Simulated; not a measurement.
# Li3VO4 (Pmn2_1): O_i (6-fold void), q = 0, part 2 of 2

Aim: the structure, spin and electronic states of O_i (6-fold void) in Li3VO4 (Pmn2_1) with charge 0. The model is a cell of 64 host atoms with 1 O put in.

Plane-wave PAW DFT, PBEsol; relaxation and single points of a defect supercell.

So far. Step 3 (Single point): Under PBEsol at the first k-point of a 2×2×2 shifted mesh, the highest filled state is spread over 3 of 65 atoms, and the lowest empty one, 2.93 eV above it, is spread over 2 of 65 atoms.

### 3. Single point (continued)

Smooth density of the lowest empty band in the ac plane at fractional y = 0.165, through the centre, with atoms of Li and O within 0.45 Å of it.

Ten steps, logarithmic in the rise over the least value, from '_' (0.00 × 1e-2 Å⁻³) to '@' (3.51 × 1e-2 Å⁻³), each cell a mean:
```
##**--::--::::......______________________..--==--++##
**==..----::::....________________________..::..--++**
--..::----::....______________________________..--====
__..::::..______________________________....__..::::..
____..________________________________..--..____..____
______::==--______________________..::::::____________
____..==++::______________________....________________
______----..__________________________________________
____..--::..__________________________________________
____......____________________________________________
______________________..______________________________
____________....______________________________________
________......::::::..________________________________
____......::----====::________________________________
____..::--====++**++::__....__________________________
__..::--++++**%%%%++==--::......______________________
__::==**######%%@@@@##==--::....______________________
..::++%%@@##==++@@@@**==::::....______________________
..::++%%%%==..--++==--::::....____..__________________
__..::----++**++--____......____::--..________________
____..==**%%%%**==..____________....__________________
....::++####**==--..____..__________________________..
==--..--++++--::::..____..________________________::--
****--..--::::......________________________..::..==++
```
Columns run along a (9.6 Å), rows up along c (9.6 Å). Atoms in or near the plane, at fractional coordinates: Li at (0.36, 0.48), Li at (0.85, 0.96), Li at (0.42, 0.04), Li at (0.92, 0.54), O at (0.18, 0.24), O at (0.72, 0.77), O at (0.15, 0.70), O at (0.65, 0.20), O at (0.30, 0.29).

Valence density in the ac plane at fractional y = 0.165, through the centre, with atoms of Li and O within 0.45 Å of it. It is the smooth field of the valence electrons, not physical close to the nuclei.

Ten steps, logarithmic in the rise over the least value, from '0' (0.0 e/Å³) to '9' (6.6 e/Å³), each cell a mean:
```
344321111111111000000168732
333210000112322100001256312
222210000123432100133321001
111112111234432112467631000
001344322233322224799741000
014677532222211136899631000
136998632111100135786420000
247997421111100124553210000
246775211111110112221110012
333432111122111122111111366
211110001244211232111112587
100000001476223333111112464
100000001464123432111111121
210000012331123332100011233
310000134542112222100012344
211122368863100111221112444
212455689963100124443222333
124787789842001257764222221
125898666420002589974211110
135786433210013699863111110
124543211100113577532111111
112221111114642343211111110
122221111137851111000011211
233321111136520000000036631
```
Columns run along a (9.6 Å), rows up along c (9.6 Å). Atoms in or near the plane, at fractional coordinates: Li at (0.36, 0.48), Li at (0.85, 0.96), Li at (0.42, 0.04), Li at (0.92, 0.54), O at (0.18, 0.24), O at (0.72, 0.77), O at (0.15, 0.70), O at (0.65, 0.20), O at (0.30, 0.29).

### 4. One more run at this charge

The first relaxation is repeated from another random start, with a change in its input.

File q0.try0/input.yaml:

```yaml
crystal:
  lattice:
    - [-6.28601216, 5.41796067, 4.92165736]
    - [6.28601216, -5.41796067, 4.92165736]
    - [6.28601216, 5.41796067, -4.92165736]
  atoms:
    - { symbol: Li, position: [0.33914451, 0.12883353, 0.45779915] }
    - { symbol: Li, position: [0.33914451, 0.62883353, 0.95779915] }
[... 2 atom lines left out ...]
    - { symbol: Li, position: [0.42103438, 0.38134536, 0.29220085] }
[... 3 atom lines left out ...]
    - { symbol: Li, position: [0.42103438, 0.12883353, 0.03968902] }
[... 4 atom lines left out ...]
    - { symbol: Li, position: [0.33914451, 0.88134536, 0.21031098] }
[... 8 atom lines left out ...]
    - { symbol: Li, position: [0.67205696, 0.25533765, 0.41671931] }
[... 1 atom line left out ...]
    - { symbol: V, position: [0.08546854, 0.00052658, 0.08494196] }
[... 7 atom lines left out ...]
    - { symbol: O, position: [0.21519257, 0.1676592, 0.27234663] }
[... 3 atom lines left out ...]
    - { symbol: O, position: [0.41314872, 0.32682811, 0.08632061] }
[... 4 atom lines left out ...]
    - { symbol: O, position: [0.21519257, 0.94284594, 0.04753337] }
[... 4 atom lines left out ...]
    - { symbol: O, position: [0.64531257, 0.44284594, 0.47765337] }
[... 9 atom lines left out ...]
    - { symbol: O, position: [0.48901763, 0.05452162, 0.43449601] }
[... 7 atom lines left out ...]
    - { symbol: O, position: [0.414178, 0.165194, 0.248984] }
  host:
    repeats: [1, 1, 1]
    atoms:
      - { symbol: Li, position: [0.33914451, 0.12883353, 0.45779915] }
      - { symbol: Li, position: [0.33914451, 0.62883353, 0.95779915] }
      # ... 62 more atoms of the perfect host
basis:
  ecutwfc: 420
  xc_grid: 2
hamiltonian:
  xc: pbesol
kpoints:
  mp_grid: { grid: [1, 1, 1], shift: [0.25, 0.25, 0.25] }
scf:
  occupations: { method: gaussian, width: 0.2 }
  max_iter: 60
output:
  forces: true
  charged_corrections:
    epsilon: [3.25, 3.13, 3.33]
    static_epsilon: [6.65, 6.29, 7.7]
    defect_position: [0.414178, 0.165194, 0.248984]
relax:
  f_tol: 0.02
  max_steps: 40
  random_displacement: { amplitude: 0.05, seed: 4622 }
```

Run with:

```sh
$ dft run input.yaml --threads 4 --pin off --max-ram 7536MiB --backend cpu --events-out ev --progress --plain --runs-dir out
```

It took 2.7 min on 4 threads of Arm Neoverse V2, shared host; peak memory 1.3 GiB; 10 min of CPU time.

The run converged with other settings, drawn as a test and not checked for convergence; the results below rest on the first set.

What was changed: wide smearing.

Its energy stands 0.017 eV below that of the sound run.

From the caveats of place-levels on the PBEsol run of this state at a 2×2×2 shifted mesh, each cut to its opening words:

- charge 0: its displacements don't fall off away from the defect: farther atoms stand 0.036 Å off the host's places

### 5. Results

| Quantity | Value |
| --- | --- |
| charge | 0 |
| total moment | none, the run has no spin polarisation |
| energy gained in the first finished relaxation of this state as set up | 4.96 eV, from the start as set up |
| largest displacement from the places given at the start | 1.26 Å |
| neighbours of O65 | O 1.46, Li 1.85, V 1.89, Li 2.08, O 2.55, O 2.60 Å |
| highest filled state at the first k-point | spread over 3 of 65 atoms |
| lowest empty state at the first k-point | 2.93 eV above it, spread over 2 of 65 atoms |

What this shows: At charge 0 the cell relaxes by 4.96 eV from its start (a figure that depends in part on that start) in its first finished relaxation; after the last one (PBEsol) atoms stand up to 1.26 Å from the places given at the start; at the first k-point the highest filled state is spread over 3 of 65 atoms and the lowest empty one lies 2.93 eV above it. place-levels (PBEsol) holds charge 0 at 0 μB (lowest) and 2 μB (1.82 eV over the lowest), and puts (+1/0) at 0.42 eV and (0/−1) at 3.01 eV (no change of the lowest state) above the valence top, with a gap of 4.05 eV. The energy fell by 4.962 eV from the randomly displaced start; against the sites as typed, O65 ends farthest off, by 1.26 Å, once the mean shift is taken out. O65 ends 1.26 Å from where it was put, so the defect's name tells the start alone. Keep in mind: PBEsol makes the gap too small and tends to spread out bound carriers.

[Logs are printed without paths, hosts, clocks, repeated set-up lines and the standing remarks that a program may print on its own settings, such as how far it seeks lower states.]

[Hosts, paths, dates, database ids (printed as entryN), source tags and the programs' standing remarks are cut or masked in the printed files.]

[A defect's name tells the site on which it was built; relaxed atoms can leave that site.]

[For some hosts the program warned that the k-mesh of the response run may be too coarse for force constants and the static dielectric constant; such warnings are not shown here.]
